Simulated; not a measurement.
# CaC2 (C2/c): F_C, q = +1, part 2 of 2

Aim: the structure, spin and electronic states of F_C in CaC2 (C2/c) with charge +1. The model is a cell of 96 host atoms with 1 C taken out and 1 F put in.

Plane-wave PAW DFT, LDA; relaxation and single points of a defect supercell at fixed charge in a uniform background.

So far. Step 2 (Relaxing the atoms, LDA): After 80 cycles the residual stands at 1.1, against 1.2 at cycle 41 and a least value of 0.50. The cap of 80 cycles in the input ended the loop.

### 4. Levels and charges at this geometry

Level of this step: plane-wave PAW DFT, LDA; single point of a charged defect supercell on the structure relaxed with LDA.

This run also reports how far each state near the gap is spread.

File qp1.point/input.yaml:

```yaml
crystal:
  checkpoint: "../qp1.relax_smeared.run"
  host: checkpoint
total_charge: 1
basis:
  ecutwfc: 420
  xc_grid: 2
hamiltonian:
  xc: lda
kpoints:
  mp_grid: { grid: [1, 1, 1] }
scf:
  occupations: { method: fermi_dirac, width: 0.01 }
  max_iter: 80
output:
  forces: true
  eigenvalues: true
  charged_corrections:
    epsilon: [[3.98, 0.0, 0.16], [0.0, 4.47, 0.0], [0.16, 0.0, 4.34]]
    static_epsilon: [[8.94, 0.0, -0.29], [0.0, 8.51, 0.0], [-0.29, 0.0, 9.4]]
    defect_position: [0.645035, 0.429742, 0.469942]
  eigenstates: { localisation: true }
  populations: true
  band_densities: [{ bands: [v1, v1] }, { bands: [c1, c1] }]
  write_density: true
  write_potential: true
  volumetric_format: npy
  elf: true
checkpoint:
  write: "../qp1.point.run"
  compress: false
  write_wavefunctions: false
  write_every: 100000
```

Run with:

```console
$ dft run input.yaml --threads 4 --pin off --max-ram 6594MiB --backend cpu --events-out ev --progress --plain --runs-dir out
```

Numbers of over 12 decimals in the logs are rounded to 6 here.

Output:

```text
[...]
crystal.checkpoint: the structure is that of <dir>, a `relax` run, at its step 8: its result, under lda at a charge of 1 e; 96 atoms read, 0 with a starting moment; no density is read with it (checkpoint.read); crystal.structure_sha256 for this input is
[...]
Crystal: 96 atoms, lattice volume = 1429.340 Å³
Basis set: ecut = 420 eV, 27923 PW (Γ), exchange–correlation on 180×144×200 points (8 copies of the dense FFT grid, shifted against one another)
Bands: 385, of which v1, the nominal top of the filled ones, is band 289 counted from 1 (288 counted from 0)
Symmetry: 1 space group operations
[...]
k-points: 1
[...]
SCF iter   1: F=—  HF=-72822.904266 eV  |F-HF|=—  |Δ(HF+E_count)|=         —  Δρ=1.49e-2  dr2=8.80e0  ethr=1.77e-3  ⟨swp⟩=6.0  Hψ=1535  notcnv=0  defer=51
[...]
SCF iter  16: F=-72822.010139 eV  HF=-72822.010139 eV  |F-HF|=4.41e-9  |Δ(HF+E_count)|=   5.63e-9  Δρ=1.08e-6  dr2=9.01e-9  ethr=1.73e-11  ⟨swp⟩=22.0  Hψ=3237  notcnv=0
SCF 1 converged in 16 iterations: F = -72822.010139 eV  dr2 = 9.01e-9
[...]
SCF converged after 16 iterations
Free energy (F): -72822.010139 eV
[...]
Internal energy: -72821.985351 eV  (E = F + TS)
E sigma→0 (E₀):  -72821.997745 eV
Entropy (-TS):   -0.024787 eV (-0.258 meV/atom)
Fermi energy:    5.667055 eV
[...]
--- Forces (eV/Å), atoms counted from 1 ---
  atom   1  Ca    -0.00061332    -0.00124339    -0.00644818
  atom   2  Ca     0.00703692    -0.00076524     0.00692511
  [... 1 atom left out ...]
  atom   4  Ca    -0.00164269     0.00380711     0.00348325
  [... 7 atoms left out ...]
  atom  12  C     -0.00156151     0.00450185     0.00142732
  [... 30 atoms left out ...]
  atom  43  C      0.00408747     0.00197543    -0.00107642
  atom  44  C      0.00348400     0.00794348    -0.00294121
  [... 5 atoms left out ...]
  atom  50  Ca     0.00632656    -0.00189046    -0.00619448
  atom  51  Ca    -0.01537767     0.00023537     0.00131582
  [... 10 atoms left out ...]
  atom  62  F     -0.00491800     0.00461057    -0.00460422
  [... 14 atoms left out ...]
  atom  77  Ca    -0.00322725    -0.00790528     0.00407874
  atom  78  Ca     0.00004245     0.00334672     0.00036400
  [... 11 atoms left out ...]
  atom  90  C     -0.00533810    -0.00380972     0.00413360
  [... 6 atoms left out ...]
  max |Σ_I F_I| component: 3.18e-5 eV/Å
[...]
F Makov-Payne    = n/a  (the rows are of the electrons' constant alone; dft place-levels tells what screens the charge)
[...]
--- Band table (eV) ---
[...]
--- Löwdin populations: 96 sites ---
  site symbol       q [e]
     0     Ca      8.3829
     1     Ca      8.3828
  [... 1 atom left out ...]
     3     Ca      8.3772
  [... 7 atoms left out ...]
    11      C      4.6965
  [... 30 atoms left out ...]
    42      C      4.6737
    43      C      4.6772
  [... 5 atoms left out ...]
    49     Ca      8.3869
    50     Ca      8.3791
  [... 10 atoms left out ...]
    61      F      7.2011
  [... 14 atoms left out ...]
    76     Ca      8.3899
    77     Ca      8.3907
  [... 11 atoms left out ...]
    89      C      4.4722
  [... 6 atoms left out ...]
  spilling = 0.013686 (of n_electrons = 578.000000)
--- Band densities, each state counted as filled ---
  window                                       electrons  max residual (eV)  cut levels
  bands: [v1, v1]                               2.000000             2.7e-9           0
  bands: [c1, c1]                               2.000000             2.5e-9           0
```

Elapsed: 46 s, on 4 threads of Arm Neoverse N1, shared host; peak memory 1.8 GiB.

From eigenstates.tsv, first k-point; energies on the run's zero. The participation number counts the atoms that a state is spread over, of 96; bands count from 0.

| spin | band | energy (eV) | occupation | participation | largest share on | share |
| --- | --- | --- | --- | --- | --- | --- |
| both | 284 | 4.627 | 2.00 | 25.4 | C20 | 0.07 |
| both | 285 | 4.630 | 2.00 | 23.1 | C37 | 0.09 |
| both | 286 | 4.821 | 2.00 | 36.7 | C38 | 0.05 |
| both | 287 | 4.849 | 2.00 | 40.8 | C39 | 0.04 |
| both | 288 | 5.659 | 1.38 | 2.8 | C90 | 0.59 |
| both | 289 | 5.675 | 0.62 | 2.5 | C90 | 0.62 |
| both | 290 | 6.575 | 0.00 | 83.8 | C90 | 0.05 |
| both | 291 | 7.791 | 0.00 | 69.1 | C24 | 0.03 |
| both | 292 | 7.844 | 0.00 | 65.8 | Ca1 | 0.03 |
| both | 293 | 7.863 | 0.00 | 68.9 | C14 | 0.03 |
| both | 294 | 7.871 | 0.00 | 64.6 | Ca31 | 0.03 |

Löwdin populations of the atoms near the centre, and their excess over far atoms of the same element, which can also hold differences between inequivalent host sites (the log counts sites from 0):

| atom | distance from the centre (Å) | electrons | excess |
| --- | --- | --- | --- |
| F62 | 0.33 | 7.201 | - |
| C90 | 1.17 | 4.472 | -0.207 |
| Ca4 | 2.65 | 8.377 | -0.007 |
| Ca50 | 2.73 | 8.387 | 0.003 |
| Ca51 | 2.74 | 8.379 | -0.005 |
| Ca78 | 2.89 | 8.391 | 0.007 |
| C44 | 3.13 | 4.677 | -0.002 |
| Ca77 | 3.15 | 8.390 | 0.006 |

ELF in the ac plane at fractional y = 0.430, through the centre, with atoms of Ca and C and F within 0.45 Å of it. It is the smooth field of the valence electrons, not physical close to the nuclei.

Values, 13 rows by 16 columns, each cell a mean:
```
0.23 0.73 0.49 0.50 0.29 0.23 0.12 0.10 0.24 0.71 0.49 0.50 0.29 0.24 0.12 0.10
0.23 0.46 0.42 0.41 0.83 0.67 0.24 0.47 0.24 0.47 0.43 0.41 0.83 0.68 0.23 0.48
0.51 0.07 0.12 0.17 0.36 0.35 0.57 0.66 0.52 0.07 0.09 0.16 0.36 0.35 0.56 0.64
0.15 0.26 0.63 0.29 0.09 0.55 0.72 0.54 0.15 0.26 0.60 0.27 0.08 0.52 0.72 0.56
0.48 0.29 0.21 0.09 0.05 0.14 0.26 0.13 0.44 0.22 0.30 0.13 0.05 0.12 0.25 0.11
0.22 0.18 0.47 0.45 0.12 0.08 0.46 0.37 0.18 0.11 0.46 0.60 0.20 0.09 0.46 0.34
0.15 0.59 0.49 0.66 0.18 0.11 0.43 0.46 0.09 0.24 0.55 0.44 0.07 0.11 0.36 0.34
0.21 0.75 0.70 0.37 0.64 0.56 0.07 0.17 0.08 0.52 0.68 0.39 0.55 0.55 0.08 0.11
0.50 0.11 0.08 0.38 0.74 0.45 0.53 0.82 0.58 0.06 0.06 0.32 0.79 0.56 0.47 0.80
0.40 0.19 0.41 0.19 0.08 0.48 0.63 0.55 0.37 0.19 0.39 0.17 0.11 0.44 0.62 0.54
0.18 0.25 0.53 0.22 0.06 0.35 0.56 0.29 0.18 0.26 0.53 0.22 0.06 0.37 0.58 0.31
0.51 0.24 0.18 0.19 0.06 0.05 0.19 0.15 0.50 0.22 0.19 0.20 0.06 0.05 0.19 0.14
0.08 0.38 0.69 0.66 0.22 0.14 0.60 0.46 0.09 0.38 0.71 0.67 0.21 0.12 0.57 0.48
```
Columns run along a (12.8 Å), rows up along c (14.4 Å). Atoms in or near the plane, at fractional coordinates: Ca at (0.29, 0.37), C at (0.43, 0.28), C at (0.14, 0.47), Ca at (0.29, 0.88), C at (0.43, 0.78), C at (0.14, 0.97), Ca at (0.80, 0.37), C at (0.94, 0.28), F at (0.65, 0.45), Ca at (0.79, 0.88), C at (0.93, 0.78), C at (0.64, 0.97).

Electrostatic potential energy in the ac plane at fractional y = 0.430, through the centre, with atoms of Ca and C and F within 0.45 Å of it. With pseudopotentials it is smooth inside the atoms' cores, unlike the true potential.

Ten even steps from '0' (-49 eV) to '9' (10 eV), each cell a mean:
```
999710179999999999999710179999999999
999855798755789999999854798755689999
999999985100479999999999985100479999
999999985113689999999999985112689999
999999998778986226999999998778985226
999999999999982027999999999999982027
999999999999988789999999999999988889
888899999999999999888999999999999999
756799999999999998767899999999999998
767899999999999998778999999999999998
999999999999999999999999889999999999
999975589999999999999997789999999999
999710179999999999999952269999999999
999855798755789999999831378866789999
999999985100489999999988987300379999
999999984113689989999999985101489999
999999998778996215999999997667886225
999999999999984127999999999999984016
999999999999998899999999999999998789
888899999999999999888899999999999999
766799999999999998766899999999999998
767899999999999998767899999999999998
999999999999999999999999999999999999
999975689999999999999975689999999999
```
Columns run along a (12.8 Å; values clipped at the 3rd and 97th percentile), rows up along c (14.4 Å). Atoms in or near the plane, at fractional coordinates: Ca at (0.29, 0.37), C at (0.43, 0.28), C at (0.14, 0.47), Ca at (0.29, 0.88), C at (0.43, 0.78), C at (0.14, 0.97), Ca at (0.80, 0.37), C at (0.94, 0.28), F at (0.65, 0.45), Ca at (0.79, 0.88), C at (0.93, 0.78), C at (0.64, 0.97).

Valence density in the ac plane at fractional y = 0.430, through the centre, with atoms of Ca and C and F within 0.45 Å of it. It is the smooth field of the valence electrons, not physical close to the nuclei.

Values in units of 1e0 e/Å³, 13 rows by 16 columns, each cell a mean:
```
0.1 0.7 1.4 0.4 0.4 0.3 0.1 0.0 0.1 0.7 1.4 0.5 0.4 0.4 0.1 0.0
0.1 0.2 0.2 0.7 4.5 2.0 0.1 0.2 0.1 0.2 0.2 0.7 4.5 2.1 0.1 0.2
0.2 0.0 0.1 0.2 0.7 0.3 1.0 1.1 0.2 0.0 0.1 0.2 0.7 0.3 1.0 1.1
0.1 0.1 0.2 0.1 0.1 0.3 1.0 0.5 0.1 0.1 0.2 0.1 0.1 0.3 1.0 0.5
0.7 0.4 0.1 0.1 0.1 0.1 0.1 0.1 0.6 0.3 0.1 0.1 0.1 0.1 0.1 0.1
0.3 0.1 0.3 0.3 0.1 0.1 0.1 0.2 0.2 0.1 0.2 0.3 0.1 0.1 0.1 0.2
0.1 0.5 1.5 0.6 0.1 0.1 0.1 0.1 0.0 0.3 3.2 0.9 0.1 0.1 0.1 0.1
0.1 0.4 0.7 0.4 2.4 1.4 0.1 0.1 0.0 0.8 4.3 0.7 1.6 1.4 0.1 0.0
0.2 0.1 0.1 0.6 3.1 1.0 0.4 0.7 0.2 0.0 0.1 0.5 3.5 1.7 0.4 0.6
0.2 0.1 0.1 0.1 0.1 0.3 1.3 1.0 0.2 0.1 0.1 0.1 0.1 0.3 1.3 1.1
0.2 0.3 0.2 0.1 0.1 0.2 0.3 0.2 0.2 0.3 0.2 0.1 0.1 0.2 0.4 0.2
0.7 0.3 0.1 0.1 0.1 0.1 0.1 0.2 0.7 0.3 0.1 0.1 0.1 0.1 0.1 0.2
0.1 0.2 0.8 0.5 0.1 0.1 0.2 0.2 0.1 0.2 0.9 0.5 0.1 0.1 0.2 0.2
```
Columns run along a (12.8 Å), rows up along c (14.4 Å). Atoms in or near the plane, at fractional coordinates: Ca at (0.29, 0.37), C at (0.43, 0.28), C at (0.14, 0.47), Ca at (0.29, 0.88), C at (0.43, 0.78), C at (0.14, 0.97), Ca at (0.80, 0.37), C at (0.94, 0.28), F at (0.65, 0.45), Ca at (0.79, 0.88), C at (0.93, 0.78), C at (0.64, 0.97).

From the caveats of place-levels on the LDA run of this state at the zone centre alone, each cut to its opening words:

- charge +1: how wide its charge is, is not read beside other atoms or cores, and a band state would take no correction
- charge +1: its only k-point is the zone centre, where a defect's energies can be off by tenths of an eV or more

### 5. Outcome

| Item | Value |
| --- | --- |
| charge | +1 |
| total moment | none, the run has no spin polarisation |
| energy gained in the first finished relaxation of this state as set up | 6.54 eV, from the randomly displaced start |
| largest displacement from the ideal sites | 0.33 Å |
| neighbours of F62 | C 1.39, Ca 2.44, Ca 2.58, Ca 2.74, Ca 3.00, C 3.15, C 3.16, C 3.18, C 3.20 Å |
| correction by place-levels, image charge and alignment (LDA) | 0.19 eV |
| move of F62 off its site | 0.33 Å |
| states at the filling edge | filled in part |

In words: At charge +1 the cell relaxes by 6.54 eV from its start (a figure that depends in part on that start) in its first finished relaxation; after the last one (LDA) atoms stand up to 0.33 Å from the ideal sites. place-levels (LDA) holds charge +1 at 0 μB, and puts (+1/0) at 0.52 eV above the valence top, with a gap of 1.61 eV. The energy fell by 6.544 eV from the randomly displaced start; against the sites as typed, F62 ends farthest off, by 0.33 Å, once the mean shift is taken out. Under LDA at the zone centre alone, some levels at the filling edge are filled in part, under a smearing of 0.01 eV. Fixed occupations did not converge here, and a width of 0.01 eV did. Filled and empty levels lie under 1 eV apart, and no spin-polarised run was made, so a triplet could lie lower. Limits: sampling at the zone centre alone can move energies of charged and open-shell states by tenths of an eV or more in cells of this size; LDA makes the gap too small and tends to spread out bound carriers.

[Logs are printed without paths, hosts, clocks, repeated set-up lines and the standing remarks that a program may print on its own settings, such as how far it seeks lower states.]

[Hosts, paths, dates, database ids (printed as entryN), source tags and the programs' standing remarks are cut or masked in the printed files.]

[A defect's name tells the site on which it was built; relaxed atoms can leave that site.]

[For some hosts the program warned that the k-mesh of the response run may be too coarse for force constants and the static dielectric constant; such warnings are not shown here.]
